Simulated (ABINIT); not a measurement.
# Calcium (Fm-3m): phonons and their coupling to the electrons, part 2 of 5

Aim: phonons of metallic Calcium (Fm-3m) and how strongly they couple to the electrons.

ABINIT 10.8.3; DFT PBE, scalar-relativistic, plane waves, PseudoDojo norm-conserving pseudopotentials.

So far. Step 3 (Relaxing the cell and atoms): The volume changes by -3.2 % in this run and stands -3.2 % from the first cell. Step 4 (Self-consistent run for the response): The cell stands at -0.37 GPa: the relaxation ran with a smoothed and higher cutoff, and the difference is a stress of the finite basis. The relaxed cell has a = 5.528 Å (conventional setting).

### Step 5. Linear response at Γ

At q = 0 one unit cell holds all displacements. The response is solved for single atoms along the cell's directions, and symmetry skips those that follow from others. The crystal is treated as a metal, which screens a static field, so no field response is asked.

Contents of dfpt_gamma.abi:

```

# common to the responses
getwfk_filepath "gso_WFK"
kptopt 2
nqpt 1
qpt 0.0 0.0 0.0
asr 0
chneut 0

# displacements
rfphon 1
rfatpol 1 1
rfdir 1 1 1
tolvrs 1.0d-10
prtwf 0
prtpot 1

# basis, mesh and filling
ecut 28.0
ngkpt 8 8 8
nshiftk 1
shiftk 0.0 0.0 0.0
istwfk *1
occopt 7
tsmear 0.01
nband 11
nstep 100
diemac 1000000.0
prtebands 0
prtgsr 0

# cell and atoms
acell 3*1.0 Angstrom
rprim 
    0.0 2.76386458 2.76386458
    2.76386458 0.0 2.76386458
    2.76386458 2.76386458 0.0
ntypat 1
znucl 20
natom 1
typat 1
xred 
    0.0 0.0 0.0
pp_dirpath "./pseudo"
pseudos "Ca.upf"
```

The run is started by

```bash
$ OMP_NUM_THREADS=1 mpirun -n 8 abinit dfpt_gamma.abi > dfpt_gamma.log
```

Numbers of over 12 decimals in the logs are rounded to 6 here.

dfpt_gamma.abo, the main output file:

```text
[banners, grids, parts of the stress and lines that vanish by symmetry left out]
- input  file    -> dfpt_gamma.abi
- output file    -> dfpt_gamma.abo
- root for input  files -> dfpt_gammai
- root for output files -> dfpt_gammao

 Symmetries : space group Fm -3 m (#225); Bravais cF (face-center cubic)
================================================================================
 Values of the parameters that define the memory need of the present run (RF).
     intxc =       0      iscf =       7    lmnmax =       6     lnmax =       6
     mgfft =      36  mpssoang =       3    mqgrid =    3001     natom =       1
  nloc_mem =       1    nspden =       1   nspinor =       1    nsppol =       1
      nsym =      48    n1xccc =    2501    ntypat =       1    occopt =       7
   xclevel =       2
-    mband =          11        mffmem =           1         mkmem =          33
-   mkqmem =          33        mk1mem =          33           mpw =        2044
      nfft =       46656          nkpt =         260
- my_mband =          11
================================================================================
================================================================================

--------------------------------------------------------------------------------
------------- Echo of variables that govern the present computation ------------
--------------------------------------------------------------------------------
-
- outvars: echo of selected default values
-   iomode0 =  0 , fftalg0 =312 , wfoptalg0 =  0
-
- outvars: echo of global parameters not present in the input file
-  max_nthreads =    1
-
 -outvars: echo values of preprocessed input variables --------
            acell      1.8897261259E+00  1.8897261259E+00  1.8897261259E+00 Bohr
              amu      4.00780000E+01
              asr           0
           chneut           0
             ecut      2.80000000E+01 Hartree
-          fftalg         312
           istwfk        1    0    0    0    1    0    0    0    0    0
                         0    0    0    0    0    0    0    0    0    0
                         0    0    0    0    0    0    0    0    0    1
                         0    0    0    1    0    0    0    0    0    0
                         0    0    0    0    0    0    0    0    0    0
                       outvar_i_n : Printing only first  50 k-points.
              ixc     -101130
              kpt      0.00000000E+00  0.00000000E+00  0.00000000E+00
                       1.25000000E-01  0.00000000E+00  0.00000000E+00
                       2.50000000E-01  0.00000000E+00  0.00000000E+00
                       3.75000000E-01  0.00000000E+00  0.00000000E+00
                       [...]
                       outvar_i_n : Printing only first  50 k-points.
           kptopt           2
         kptrlatt        8    0    0      0    8    0      0    0    8
          kptrlen      5.90909011E+01
P           mkmem          33
P          mkqmem          33
P          mk1mem          33
            natom           1
            nband          11
           nbdbuf           2
            ngfft          36      36      36
             nkpt         260
             nqpt           1
            nstep         100
             nsym          48
           ntypat           1
              occ      2.000000  2.000000  2.000000  2.000000  2.000000  0.000000
                       0.000000  0.000000  0.000000  0.000000  0.000000
                       2.000000  2.000000  2.000000  2.000000  2.000000  0.000000
                       0.000000  0.000000  0.000000  0.000000  0.000000
                       [...]
                       prtocc : prtvol=0, do not print more k-points.
           occopt           7
        optdriver           1
        prtebands           0
           prtgsr           0
           prtpot           1
            prtwf           0
           rfphon           1
            rprim      0.0000000000E+00  2.7638645800E+00  2.7638645800E+00
                       2.7638645800E+00  0.0000000000E+00  2.7638645800E+00
                       2.7638645800E+00  2.7638645800E+00  0.0000000000E+00
          spgroup         225
           symrel      1  0  0   0  1  0   0  0  1      -1  0  0   0 -1  0   0  0 -1
                       0 -1  1   0 -1  0   1 -1  0       0  1 -1   0  1  0  -1  1  0
                      -1  0  0  -1  0  1  -1  1  0       1  0  0   1  0 -1   1 -1  0
                       0  1 -1   1  0 -1   0  0 -1       0 -1  1  -1  0  1   0  0  1
                       [...]
           tolvrs      1.00000000E-10
            typat      1
              wtk        0.00195    0.00391    0.00391    0.00391    0.00195    0.00391
                         0.00391    0.00391    0.00391    0.00391    0.00391    0.00391
                         0.00391    0.00391    0.00391    0.00391    0.00391    0.00391
                         0.00391    0.00391    0.00391    0.00391    0.00391    0.00391
                       [...]
                       outvars : Printing only first  50 k-points.
            znucl       20.00000

================================================================================

 chkinp: Checking input parameters for consistency.

================================================================================
== DATASET  1 ==================================================================
-   mpi_nproc: 8, omp_nthreads: 1 (-1 if OMP is not activated)

--- !DatasetInfo
iteration_state: {dtset: 1, }
dimensions: {natom: 1, nkpt: 260, mband: 11, nsppol: 1, nspinor: 1, nspden: 1, mpw: 2044, }
cutoff_energies: {ecut:  28.0, pawecutdg:  -1.0, }
electrons: {nelect:   1.00000000E+01, charge:   0.00000000E+00, occopt:   7.00000000E+00, tsmear:   1.00000000E-02, }
meta: {optdriver: 1, rfphon: 1, }
...

 mkfilename: getwfk from: gso_WFK

 Real(R)+Recip(G) space primitive vectors, cartesian coordinates (Bohr,Bohr^-1):
 R(1)=  0.0000000  5.2229471  5.2229471  G(1)= -0.0957314  0.0957314  0.0957314
 R(2)=  5.2229471  0.0000000  5.2229471  G(2)=  0.0957314 -0.0957314  0.0957314
 R(3)=  5.2229471  5.2229471  0.0000000  G(3)=  0.0957314  0.0957314 -0.0957314
 Unit cell volume ucvol=  2.8495539E+02 bohr^3
 Angles (23,13,12)=  6.00000000E+01  6.00000000E+01  6.00000000E+01 degrees
 setup1 : take into account q-point for computing boxcut.

 getcut: wavevector=  0.0000  0.0000  0.0000  ngfft=  36  36  36
         ecut(hartree)=     28.000   => boxcut(ratio)=   2.04610

--- Pseudopotential description ------------------------------------------------
- pspini: atom type   1  psp file is ./pseudo/Ca.upf

   1.23347192E+02                                ecore*ucvol(ha*bohr**3)
--------------------------------------------------------------------------------

 ==>  initialize data related to q vector <==

 The list of irreducible perturbations for this q vector is:
    1)    idir= 1    ipert=   1

================================================================================

 The perturbation idir=   2  ipert=   1 is
 symmetric of a previously calculated perturbation.
 So, its SCF calculation is not needed.

 The perturbation idir=   3  ipert=   1 is
 symmetric of a previously calculated perturbation.
 So, its SCF calculation is not needed.

--------------------------------------------------------------------------------
 Perturbation wavevector (in red.coord.)   0.000000  0.000000  0.000000
 Perturbation : displacement of atom   1   along direction   1
 Found     4 symmetries that leave the perturbation invariant.
 symkpt : the number of k-points, thanks to the symmetries,
 is reduced to    95 .

--------------------------------------------------------------------------------

--------------------------------------------------------------------------------

 dfpt_looppert : total number of electrons, from k and k+q
  fully or partially occupied states are    1.000000E+01 and    1.000000E+01.
 Initialisation of the first-order wave-functions :
  ireadwf=   0

--- !BeginCycle
iteration_state: {dtset: 1, }
solver: {iscf: 7, nstep: 100, nline: 4, wfoptalg: 0, }
tolerances: {tolvrs: 1.00E-10, }
...

     iter   2DEtotal(Ha)        deltaE(Ha) residm    vres2
-ETOT  1  0.938437     -2.414E+03 6.224E+00 1.578E+02
 ETOT  2  5.86670997216743E-03 -9.326E-01 2.456E-01 1.073E+01
 ETOT  3  3.60692272550978E-03 -2.260E-03 2.284E-02 9.120E-01
 ETOT  4  2.92728382117957E-03 -6.796E-04 3.852E-03 1.937E-01
 ETOT  5  2.84130193921328E-03 -8.598E-05 1.403E-03 3.996E-03
 ETOT  6  2.84059555923477E-03 -7.064E-07 2.808E-04 4.941E-05
 ETOT  7  2.84057557217920E-03 -1.999E-08 1.097E-04 9.259E-07
 ETOT  8  2.84057526340575E-03 -3.088E-10 2.139E-05 2.518E-08
 ETOT  9  2.84057526658898E-03  3.183E-12 1.282E-05 1.039E-10
 ETOT 10  2.84057526795323E-03  1.364E-12 2.682E-06 6.068E-12

 At SCF step   10       vres2   =  6.07E-12 < tolvrs=  1.00E-10 =>converged.
================================================================================

 ----iterations are completed or convergence reached----

 Mean square residual over all n,k,spin=   79.679E-10; max=  26.825E-07

 Thirteen components of 2nd-order total energy (hartree) are
 1,2,3: 0th-order hamiltonian combined with 1st-order wavefunctions
     kin0=   1.50390090E+03 eigvalue=   2.55369852E+02  local=  -1.29172182E+03
 4,5,6: 1st-order hamiltonian combined with 1st and 0th-order wfs
 loc psp =  -2.67704050E+03  Hartree=   6.69080456E+02     xc=  -1.73480305E+02
 note that "loc psp" includes a xc core correction that could be resolved
 7,8,9: eventually, occupation + non-local contributions
    edocc=   3.77871847E+02     enl0=   1.07351931E+03   enl1=  -2.15203997E+03
 1-9 gives the relaxation energy (to be shifted if some occ is /=2.0)
   erelax=  -2.41454023E+03
 10,11,12 Non-relaxation  contributions : frozen-wavefunctions and Ewald
 fr.local=   1.38154056E+03 fr.nonlo=   1.07602967E+03  Ewald=   0.00000000E+00
 13,14 Frozen wf xc core corrections (1) and (2)
 frxc 1  =  -2.36644841E+02  frxc 2 =   1.93617682E+02
 Resulting in :
 2DEtotal=    0.2840575268E-02 Ha. Also 2DEtotal=    0.772959907771E-01 eV
    (2DErelax=   -2.4145402314E+03 Ha. 2DEnonrelax=    2.4145430719E+03 Ha)
    (  non-var. 2DEtotal :    2.8398102792E-03 Ha)

================================================================================

 ---- first-order wavefunction calculations are completed ----

 ==> Compute Derivative Database <==

  2nd-order matrix (non-cartesian coordinates, masses not included,
   asr not included )
     j1       j2             matrix element
  dir pert dir pert     real part     imaginary part

   1    1   1    1         0.0028394059         0.0000000000
   1    1   2    1         0.0014197029         0.0000000000
   1    1   3    1         0.0014197029         0.0000000000
   1    1   2    3         0.0000000000         0.0000000000
   1    1   3    3         0.0000000000         0.0000000000

   2    1   1    1         0.0014197029         0.0000000000
   2    1   2    1         0.0028394059         0.0000000000
   2    1   3    1         0.0014197029         0.0000000000
   2    1   1    3         0.0000000000         0.0000000000
   2    1   3    3         0.0000000000         0.0000000000

   3    1   1    1         0.0014197029         0.0000000000
   3    1   2    1         0.0014197029         0.0000000000
   3    1   3    1         0.0028394059         0.0000000000
   3    1   1    3         0.0000000000         0.0000000000
   3    1   2    3         0.0000000000         0.0000000000

   1    3   2    1         0.0000000000         0.0000000000
   1    3   3    1         0.0000000000         0.0000000000

   2    3   1    1         0.0000000000         0.0000000000
   2    3   3    1         0.0000000000         0.0000000000

   3    3   1    1         0.0000000000         0.0000000000
   3    3   2    1         0.0000000000         0.0000000000

  Dynamical matrix, in cartesian coordinates,
   if specified in the inputs, asr has been imposed
     j1       j2             matrix element
  dir pert dir pert     real part    imaginary part

   1    1   1    1         0.0000520435         0.0000000000
   1    1   2    1         0.0000000000         0.0000000000
   1    1   3    1        -0.0000000000         0.0000000000

   2    1   1    1         0.0000000000         0.0000000000
   2    1   2    1         0.0000520435         0.0000000000
   2    1   3    1        -0.0000000000         0.0000000000

   3    1   1    1        -0.0000000000         0.0000000000
   3    1   2    1        -0.0000000000         0.0000000000
   3    1   3    1         0.0000520435         0.0000000000

  Phonon wavevector (reduced coordinates) :  0.00000  0.00000  0.00000
 Phonon energies in Hartree :
   2.669009E-05  2.669009E-05  2.669009E-05
 Phonon frequencies in cm-1    :
-  5.857798E+00  5.857798E+00  5.857798E+00

== END DATASET(S) ==============================================================
================================================================================

 -outvars: echo values of variables after computation
            acell      1.8897261259E+00  1.8897261259E+00  1.8897261259E+00 Bohr
           etotal      2.8405752680E-03
            fcart      0.0000000000E+00  0.0000000000E+00  0.0000000000E+00
           strten      0.0000000000E+00  0.0000000000E+00  0.0000000000E+00
================================================================================
```

Elapsed: 9.8 s, on 8 MPI ranks of Arm Neoverse V1, shared host.

With one atom there are acoustic modes alone, which should vanish; they come out at 5.86 cm⁻¹ in size, the error that the sum rule removes later.

### Step 6. Linear response on the mesh

Linear response treats each wavevector of the 4×4×4 mesh in the unit cell; the first-order potentials are kept for the electron-phonon matrix elements.

Contents of dfpt_q.abi:

```
ndtset 7

# wavevectors
qpt1 0.25 0.0 0.0
qpt2 0.5 0.0 0.0
qpt3 0.25 0.25 0.0
qpt4 0.5 0.25 0.0
qpt5 -0.25 0.25 0.0
qpt6 0.5 0.5 0.0
qpt7 -0.25 0.5 0.25

# displacements
getwfk_filepath "gso_WFK"
getwfq_filepath "gso_WFK"
kptopt 3
nqpt 1
rfphon 1
rfatpol 1 1
rfdir 1 1 1
tolvrs 1.0d-10
prtwf 0
prtpot 1

# basis, mesh and filling
ecut 28.0
ngkpt 8 8 8
nshiftk 1
shiftk 0.0 0.0 0.0
istwfk *1
occopt 7
tsmear 0.01
nband 11
nstep 100
diemac 1000000.0
prtebands 0
prtgsr 0

# cell and atoms
acell 3*1.0 Angstrom
rprim 
    0.0 2.76386458 2.76386458
    2.76386458 0.0 2.76386458
    2.76386458 2.76386458 0.0
ntypat 1
znucl 20
natom 1
typat 1
xred 
    0.0 0.0 0.0
pp_dirpath "./pseudo"
pseudos "Ca.upf"
```

The run is started by

```bash
$ OMP_NUM_THREADS=1 mpirun -n 8 abinit dfpt_q.abi > dfpt_q.log
```

dfpt_q.abo, the main output file:

```text
[banners, grids, parts of the stress and lines that vanish by symmetry left out]
- input  file    -> dfpt_q.abi
- output file    -> dfpt_q.abo
- root for input  files -> dfpt_qi
[...]
DATASET    1 : space group Fm -3 m (#225); Bravais cF (face-center cubic)
[...]
nfft =       46656          nkpt =         512
[...]
DATASET    2 : space group Fm -3 m (#225); Bravais cF (face-center cubic)
[...]
nfft =       46656          nkpt =         512
[...]
DATASET    3 : space group Fm -3 m (#225); Bravais cF (face-center cubic)
[...]
nfft =       46656          nkpt =         512
[...]
DATASET    4 : space group Fm -3 m (#225); Bravais cF (face-center cubic)
[...]
nfft =       46656          nkpt =         512
[...]
DATASET    5 : space group Fm -3 m (#225); Bravais cF (face-center cubic)
[...]
nfft =       46656          nkpt =         512
[...]
DATASET    6 : space group Fm -3 m (#225); Bravais cF (face-center cubic)
[...]
nfft =       46656          nkpt =         512
[...]
DATASET    7 : space group Fm -3 m (#225); Bravais cF (face-center cubic)
[...]
nfft =       46656          nkpt =         512
[...]
== DATASET  1 ==================================================================
[...]
cutoff_energies: {ecut:  28.0, pawecutdg:  -1.0, }
[...]
Perturbation : displacement of atom   1   along direction   1
[...]
-ETOT  1   16.522508813136     -2.553E+03 7.873E+00 4.514E+05
 ETOT  2   4.567320     -1.196E+01 2.864E-01 1.116E+05
 ETOT  3  0.808398     -3.759E+00 9.612E-02 8.391E+01
 ETOT  4  0.805870     -2.528E-03 2.101E-02 4.730E+01
 ETOT  5  0.804016     -1.854E-03 1.288E-02 9.423E-02
[...]
At SCF step   12       vres2   =  4.01E-11 < tolvrs=  1.00E-10 =>converged.
[...]
Perturbation : displacement of atom   1   along direction   2
[...]
-ETOT  1   1.162998     -2.419E+03 6.435E+00 1.609E+02
[...]
At SCF step   11       vres2   =  2.23E-11 < tolvrs=  1.00E-10 =>converged.
[...]
Phonon wavevector (reduced coordinates) :  0.25000  0.00000  0.00000
 Phonon energies in Hartree :
[...]
Phonon frequencies in cm-1    :
-  5.309583E+01  5.309583E+01  1.147596E+02
[...]
== DATASET  2 ==================================================================
[...]
cutoff_energies: {ecut:  28.0, pawecutdg:  -1.0, }
[...]
- 20.00000  10.00000  171031                  znucl, zion, pspdat
[...]
Perturbation : displacement of atom   1   along direction   1
[...]
-ETOT  1   2.720605     -2.484E+03 7.051E+00 2.499E+03
[...]
At SCF step   11       vres2   =  2.73E-11 < tolvrs=  1.00E-10 =>converged.
[...]
Perturbation : displacement of atom   1   along direction   2
[...]
-ETOT  1   3.306074     -2.507E+03 7.096E+00 3.369E+03
[...]
ETOT 10   1.787760     -4.547E-13 4.051E-04 1.634E-10
 ETOT 11   1.787760     -2.728E-12 6.905E-05 5.350E-12
 At SCF step   11       vres2   =  5.35E-12 < tolvrs=  1.00E-10 =>converged.
[...]
Phonon wavevector (reduced coordinates) : -0.25000  0.50000  0.25000
 Phonon energies in Hartree :
[...]
Phonon frequencies in cm-1    :
-  1.076898E+02  1.469852E+02  1.469852E+02
[...]
fcart7     0.0000000000E+00  0.0000000000E+00  0.0000000000E+00
       
================================================================================
```

Run time: 8.6 min. Hardware: 8 MPI ranks; 69 min of CPU time.

This step gave:

```
lowest mode on the q mesh (acoustic ones at the zone centre apart) : 53.1 cm⁻¹
```

Frequencies (cm⁻¹) before the sum rule at the irreducible wavevectors but Γ, which is solved apart; negative means imaginary. Frequencies by wavevector:

| q (fractions) | star | mode 1 | mode 2 | mode 3 |
| --- | --- | --- | --- | --- |
| 0.25 0 0 | 8 | 53.1 | 53.1 | 114.8 |
| 0.5 0 0 | 4 | 76.45 | 76.45 | 152.6 |
| 0.25 0.25 0 | 6 | 90.06 | 90.06 | 110.5 |
| 0.5 0.25 0 | 24 | 105 | 115.7 | 151.6 |
| -0.25 0.25 0 | 12 | 74.21 | 121.6 | 135.6 |
| 0.5 0.5 0 | 3 | 127.7 | 127.7 | 164.6 |
| -0.25 0.5 0.25 | 6 | 107.7 | 147 | 147 |

(Part 2 of 5 ends here.)

[Host names and launcher messages were left out of these logs when they were recorded.]

[Logs are printed without paths, hosts, clocks, repeated set-up lines and the standing remarks that a program may print on its own settings, such as how far it seeks lower states.]

[Hosts, paths, dates, database ids (printed as entryN), source tags and the programs' standing remarks are cut or masked in the printed files.]
